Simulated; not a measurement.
# Polarisability and absorbance of two-dimensional SnCl4 (model structure)

Aim: how much light one layer of SnCl4 (model structure) absorbs, and at which energies. The structure is a model built here, which may or may not match a known phase.

Main program and level: unnamed code; DFT, PBE, plane-wave PAW, default files, scalar-relativistic, independent-particle optical response without local fields.

Most raw output is cut from this account.

## 1. The starting structure

The cell holds 5 atoms: 1 Sn and 4 Cl. Its edges and angles: a = 5.838 Å, b = 8.256 Å, c = 34.636 Å, α = 90.0°, β = 90.0°, γ = 45.0°. All F replaced by Cl in a single layer of SnF4. Vacuum lies along c. The height across the vacuum is the one that the program set for its solve, not the one typed.

## 2. Relaxation

The structure was built or cut out here, so it is relaxed before any spectrum is computed.

This step: DFT, PBE, plane-wave PAW, default files, scalar-relativistic, relaxation.

Contents of input.yaml:

```yaml
crystal:
  lattice:
    - [5.83773842, 0.0, 0.0]
    - [5.83773842, 5.83773842, 0.0]
    - [0.0, 0.0, 19.75882]
  atoms:
    - { symbol: Sn, position: [0.0, 0.0, 0.5] }
    - { symbol: Cl, position: [0.5, 0.5, 0.5] }
    - { symbol: Cl, position: [0.5, 0.0, 0.5] }
    - { symbol: Cl, position: [0.0, 0.0, 0.637104] }
    - { symbol: Cl, position: [0.0, 0.0, 0.362896] }
  periodic: [true, true, false]
kpoints:
  mp_grid: { grid: [7, 7, 1] }
scf:
  occupations: { method: fermi_dirac, width: 0.05 }
hamiltonian:
  xc: pbe
  pseudopotentials: { kind: paw }
output:
  forces: true
  stress: true
relax:
  f_tol: 0.02
  max_steps: 50
  cell: {}
```

Launch:

```console
dft run input.yaml --threads 4 --pin off --max-ram 8192MiB --backend cpu --events-out ev --progress --plain --runs-dir out
```

Run time: 35 s. Hardware: 4 threads of Intel Xeon Platinum 8488C (Sapphire Rapids), shared host; peak memory 1.6 GiB.

With the open boundary the program solves in a cell lengthened to 34.6 Å along the normal; volumes below are of that cell.

Relaxation path:

```
step  energy less that of the first step (eV)  largest force component (eV/Å)  volume (Å³)
   1                                   0.0000                          1.8739      1180.37
   2                                  -0.8535                          1.6178      1151.43
   3                                  -1.3538                          0.1584      1132.43
   4                                  -1.7970                          0.3785      1022.53
   5                                  -1.9603                          0.3158       917.89
   6                                  -1.9714                          0.0265       924.69
   7                                  -1.9719                          0.0085       930.57
  8*                                  -1.9692                          0.0065       930.57
```

Relaxation steps marked * repeat the geometry before them on a plane-wave basis chosen anew for their cell, so energy and pressure can jump there.

The run keeps the 16 symmetry operations that it works with, so distortions that break them were not tested.

```
cell as run  before  after   change
      a (Å)   5.838  5.183  -11.2 %
      b (Å)   8.256  7.330  -11.2 %
```

The atoms that moved most (Å, along periodic axes as changes of fractional coordinates times the final cell, across vacuum about the mean position):

```
atom     dx     dy      dz  length
 Cl4  0.000  0.000  -0.380   0.380
 Cl5  0.000  0.000   0.380   0.380
```

The relaxation ends with a largest force component of 0.0065 eV/Å.

## 3. Ground state and bands

First the ground state: is it a metal or has it a gap?

This step: DFT, PBE, plane-wave PAW, default files, scalar-relativistic, ground state.

The cell differs from the one that the last finished run ended in (c 34.636 → 19.660 Å).

Contents of input.yaml:

```yaml
crystal:
  lattice:
    - [5.1833612505, 0.0, 0.0]
    - [5.1833612505, 5.1833612505, 0.0]
    - [0.0, 0.0, 19.66]
  atoms:
    - { symbol: Sn, position: [0.0, 0.0, 0.5] }
    - { symbol: Cl, position: [0.5, 0.5, 0.5] }
    - { symbol: Cl, position: [0.5, 0.0, 0.5] }
    - { symbol: Cl, position: [0.0, 0.0, 0.6184668814] }
    - { symbol: Cl, position: [0.0, 0.0, 0.3815331186] }
kpoints:
  mp_grid: { grid: [7, 7, 1] }
  band_path:
    path: [[0.5, 0.0, 0.0], [0.0, 0.0, 0.0], [0.5, 0.5, 0.0], [0.5, 0.0, 0.0]]
    npoints: 20
scf:
  occupations: { method: fermi_dirac, width: 0.05 }
  n_extra_bands: 9
hamiltonian:
  xc: pbe
  pseudopotentials: { kind: paw }
output:
  forces: true
  stress: true
  populations: true
  write_bands: true
  write_density: true
  write_potential: true
  elf: true
  volumetric_format: npy
```

Run time: 7.1 s. Hardware: 4 threads; peak memory 1.1 GiB.

This step gave:

```
free energy                  : -10346.0076 eV
Fermi energy                 : -4.620 eV
gap by band count            : 1.290 eV
electrons                    : 42
symmetry operations          : 16
gap on the path              : 1.275 eV
least direct gap on the path : 1.811 eV
```

There is a gap, 1.27 eV on the path, so no carriers' term is needed. The cell is left with forces up to 0.01 eV/Å after its relaxation.

Electronic bands along the path, in eV, zero at the Fermi level; v1 is the highest filled band, c1 the lowest empty one:

```
  point     v4     v3     v2     v1    c1    c2    c3    c4
      M  -1.77  -0.77  -0.71  -0.71  3.42  3.42  3.43  6.55
halfway  -1.37  -1.11  -0.94  -0.90  1.30  5.56  6.07  6.69
      Γ  -1.37  -1.37  -1.24  -1.24  0.57  6.08  6.45  7.08
halfway  -1.44  -1.34  -1.24  -0.92  0.98  6.10  6.57  6.64
      X  -1.43  -1.41  -1.24  -0.71  1.98  4.02  6.96  7.12
halfway  -1.37  -1.02  -0.92  -0.71  2.24  3.72  5.70  6.72
      M  -1.77  -0.77  -0.71  -0.71  3.42  3.42  3.43  6.55
```

ELF in the ca plane at fractional y = 0.000, with atoms of Sn and Cl within 0.2 Å of it. It is the smooth field of the valence electrons, not physical close to the nuclei.

Values, 8 rows by 16 columns, each cell a mean:
```
0.00 0.00 0.00 0.00 0.01 0.31 0.81 0.74 0.33 0.10 0.45 0.74 0.79 0.19 0.00 0.00
0.00 0.00 0.00 0.00 0.01 0.22 0.76 0.64 0.20 0.27 0.23 0.73 0.69 0.13 0.00 0.00
0.00 0.00 0.00 0.00 0.00 0.07 0.31 0.13 0.47 0.73 0.35 0.18 0.28 0.04 0.00 0.00
0.00 0.00 0.00 0.00 0.00 0.00 0.01 0.13 0.82 0.61 0.74 0.05 0.01 0.00 0.00 0.00
0.00 0.00 0.00 0.00 0.00 0.01 0.04 0.09 0.76 0.71 0.65 0.04 0.04 0.01 0.00 0.00
0.00 0.00 0.00 0.00 0.00 0.12 0.49 0.26 0.32 0.59 0.23 0.35 0.43 0.07 0.00 0.00
0.00 0.00 0.00 0.00 0.01 0.26 0.82 0.75 0.25 0.22 0.31 0.82 0.75 0.15 0.00 0.00
0.00 0.00 0.00 0.00 0.01 0.33 0.75 0.65 0.32 0.04 0.46 0.61 0.76 0.20 0.00 0.00
```
Atoms in or near the plane, at fractional coordinates: Sn at (0.50, 0.00), Cl at (0.50, 0.50), Cl at (0.62, 0.00), Cl at (0.38, 0.00).

Electrostatic potential energy in the ca plane at fractional y = 0.000, with atoms of Sn and Cl within 0.2 Å of it. With pseudopotentials it is smooth inside the atoms' cores, unlike the true potential.

Ten even steps from '0' (-48 eV) to '9' (3 eV), each cell a mean:
```
99999999999999998400057579965730006999999999
99999999999999999743478656557874358999999999
99999999999999999988899866678998889999999999
99999999999999999999999887889999999999999999
99999999999999999999999875579999999999999999
99999999999999999999999730048999999999999999
99999999999999999999999600017999999999999999
99999999999999999999999610028999999999999999
99999999999999999999999852369999999999999999
99999999999999999999999987789999999999999999
99999999999999999999999877788999999999999999
99999999999999999866788755567886679999999999
99999999999999998510267568856751027999999999
99999999999999998300047589975620005899999999
```
Atoms in or near the plane, at fractional coordinates: Sn at (0.50, 0.00), Cl at (0.50, 0.50), Cl at (0.62, 0.00), Cl at (0.38, 0.00).

## 4. Spectrum

The spectrum is a sum over vertical transitions between filled and empty bands at the fixed density, so many empty bands are needed.

This step: DFT, PBE, plane-wave PAW, default files, scalar-relativistic, independent-particle optical response without local fields.

input.yaml, the sections that differ from step 3:

```yaml
kpoints:
  mp_grid: { grid: [7, 7, 1] }
scf:
  occupations: { method: fixed }
output:
  optics:
    e_range: [0, 12]
    de: 0.05
    sigma: 0.1
    nscf_kmesh: { grid: [10, 10, 1] }
    bands: { spectra_wanted_up_to: 12 }
# crystal, hamiltonian: as in step 3
```

Run time: 26 s. Hardware: 4 threads; peak memory 1.8 GiB.

Read-outs, printed or worked out from the files:

```
static polarisability along x                         : 1.462 Å
onset (0.5 % absorbance, or the direct gap if higher) : 1.817 eV
strongest absorbance peak                             : 10.38 eV
peak absorbance                                       : 13.80 %
least direct gap on the mesh                          : 1.811 eV
bands summed                                          : 70
spectra valid up to                                   : 16.00 eV
program's estimate of the k-sum error in Im epsilon   : 0.14 %
electrons in the f-sum                                : 24.42
```

The absorbance of the free sheet, E ∥ x or y by photon energy; read off at these points:

```
photon energy (eV)  absorbance of the free sheet, E ∥ x or y (%)
             1.500                                             0
             1.750                                         0.174
             2.000                                          1.37
             2.250                                          1.36
             2.500                                          1.22
             2.750                                          1.10
             3.000                                          1.03
             3.250                                          1.04
             3.500                                         0.654
             3.750                                         0.492
             4.000                                         0.586
             4.250                                          6.96
             4.500                                          3.64
             4.750                                          1.46
             5.000                                          2.12
             5.250                                          5.97
             5.500                                          5.67
             5.750                                          6.11
             6.000                                          8.21
             6.250                                          4.97
             6.500                                          3.86
             6.750                                          2.89
             7.000                                          2.48
             7.250                                          3.36
             7.500                                          6.64
             7.550                                          7.32
             7.750                                          3.98
             8.000                                          3.36
             8.250                                          3.06
             8.500                                          3.27
             8.750                                          3.85
             9.000                                          2.85
             9.250                                          3.15
             9.500                                          4.07
             9.750                                          7.19
            10.000                                          7.92
            10.250                                          13.0
            10.400                                          13.8
            10.500                                          13.1
            10.750                                          10.5
            11.000                                          7.31
            11.250                                          8.99
            11.300                                          9.22
            11.500                                          8.42
            11.750                                          7.07
            12.000                                          6.68
```

The Im polarisability per area, E ∥ x or y has structure finer than the step of the table below, so its rows give means over 0.25 eV, whole bins alone (the curve runs from 0 to 12 eV). Peaks (eV: height): 2.050: 1.12, 4.250: 2.77, 5.350: 2.08, 6.000: 2.35, 7.550: 1.65, 10.350: 2.43, 11.300: 1.41.

Im polarisability per area, E ∥ x or y against photon energy; means over each step:

```
photon energy (eV)  Im polarisability per area, E ∥ x or y (Å)
              1.25                                           0
              1.50                                      6.6e-4
              1.75                                       0.242
              2.00                                        1.01
              2.25                                       0.967
              2.50                                       0.775
              2.75                                       0.635
              3.00                                       0.552
              3.25                                       0.489
              3.50                                       0.302
              3.75                                       0.209
              4.00                                       0.448
              4.25                                        2.40
              4.50                                        1.42
              4.75                                       0.513
              5.00                                       0.794
              5.25                                        1.86
              5.50                                        1.77
              5.75                                        1.79
              6.00                                        2.13
              6.25                                        1.36
              6.50                                       0.969
              6.75                                       0.705
              7.00                                       0.577
              7.25                                       0.785
              7.50                                        1.42
              7.75                                       0.949
              8.00                                       0.675
              8.25                                       0.615
              8.50                                       0.620
              8.75                                       0.686
              9.00                                       0.527
              9.25                                       0.553
              9.50                                       0.733
              9.75                                        1.24
             10.00                                        1.46
             10.25                                        2.19
             10.50                                        2.29
             10.75                                        1.75
             11.00                                        1.18
             11.25                                        1.32
             11.50                                        1.25
             11.75                                        1.04
```

The Re polarisability per area, E ∥ x or y by photon energy:

```
photon energy (eV)  Re polarisability per area, E ∥ x or y (Å)
               0.0                                        1.46
               0.5                                        1.48
               1.0                                        1.56
               1.5                                        1.79
               2.0                                        1.99
               2.5                                        1.24
               3.0                                        1.24
               3.5                                        1.34
               4.0                                        2.47
               4.5                                       0.260
               5.0                                        2.08
               5.5                                       0.882
               6.0                                       0.297
               6.5                                     -0.0349
               7.0                                       0.417
               7.5                                       0.735
               8.0                                       0.262
               8.5                                       0.474
               9.0                                       0.533
               9.5                                        1.13
              10.0                                        1.14
              10.5                                      0.0648
              11.0                                      -0.310
              11.5                                      -0.234
              12.0                                      -0.110
```

## 5. Static response with local fields

Perturbation theory gives the static response with local fields and the functional's kernel, and it needs no empty bands.

This step: DFT, PBE, plane-wave PAW, default files, scalar-relativistic, static field response by perturbation theory with local fields.

input.yaml, the sections that differ from step 4:

```yaml
crystal:
  lattice:
    - [5.1833612505, 0.0, 0.0]
    - [5.1833612505, 5.1833612505, 0.0]
    - [0.0, 0.0, 19.66]
  atoms:
    - { symbol: Sn, position: [0.0, 0.0, 0.5] }
    - { symbol: Cl, position: [0.5, 0.5, 0.5] }
    - { symbol: Cl, position: [0.5, 0.0, 0.5] }
    - { symbol: Cl, position: [0.0, 0.0, 0.6184668814] }
    - { symbol: Cl, position: [0.0, 0.0, 0.3815331186] }
  periodic: [true, true, false]
dielectric: {}
# kpoints, scf, hamiltonian: as in step 4
# output: removed
```

Run time: 73 s. Hardware: 4 threads; peak memory 2.9 GiB; 4.5 min of CPU time.

Numbers from this step:

- static polarisability along x: 1.305 Å

Polarisability per area with local fields (Å):

```
1.31 0.00 0.00
0.00 1.31 0.00
0.00 0.00 0.36
```

Diagonal elements. Born, by row:

```
atom  Z*xx (e)  Z*yy (e)  Z*zz (e)
 Sn1     5.569     5.569     0.908
 Cl2    -0.402    -3.777    -0.069
 Cl3    -3.777    -0.402    -0.069
 Cl4    -0.695    -0.695    -0.385
 Cl5    -0.695    -0.695    -0.385
```

The principal values of the polarisability per area with local fields are 0.36, 1.31 and 1.31 Å.

## 6. Summary of results

| Property | Result |
| --- | --- |
| gap on the path | 1.27 eV |
| least direct gap on the path | 1.81 eV |
| static polarisability along x | 1.46 Å |
| onset (0.5 % absorbance, or the direct gap if higher) | 1.82 eV |
| strongest absorbance peak | 10.4 eV |
| peak absorbance | 13.8 % |
| static polarisability along x (static response with local fields) | 1.31 Å |

At this level (PBE, independent particles) the SnCl4 sheet has a static in-plane polarisability of 1.46 Å (1.31 Å with local fields) and absorbs 1.4 % of green light at normal incidence. The gap is indirect (1.27 eV), so absorption without phonons can begin only at the direct gap of 1.81 eV. In the base run the highest peak of the absorbance is 13.8 % of normally incident light, at 10.38 eV (E ∥ x, up to 12 eV). With local fields and the functional's kernel the static response is 1.31 against 1.46 for independent particles (-11 %). In the base spectrum excitons and phonon-assisted transitions are missing, and so are local fields; PBE gaps are as a rule too small, which pulls the onset down and the polarisability up. In the base run ε includes the program's bounded estimate of what the bands above those summed add. Spin-orbit coupling is left out although heavy atoms are present. In the base run the cell is 19.7 Å high, and the in-plane polarisability is (ε − 1) times that height over 4π; a run in another cell uses its own height.

[Logs are printed without paths, hosts, clocks, repeated set-up lines and the standing remarks that a program may print on its own settings, such as how far it seeks lower states.]

[Hosts, paths, dates, database ids (printed as entryN), source tags and the programs' standing remarks are cut or masked in the printed files.]
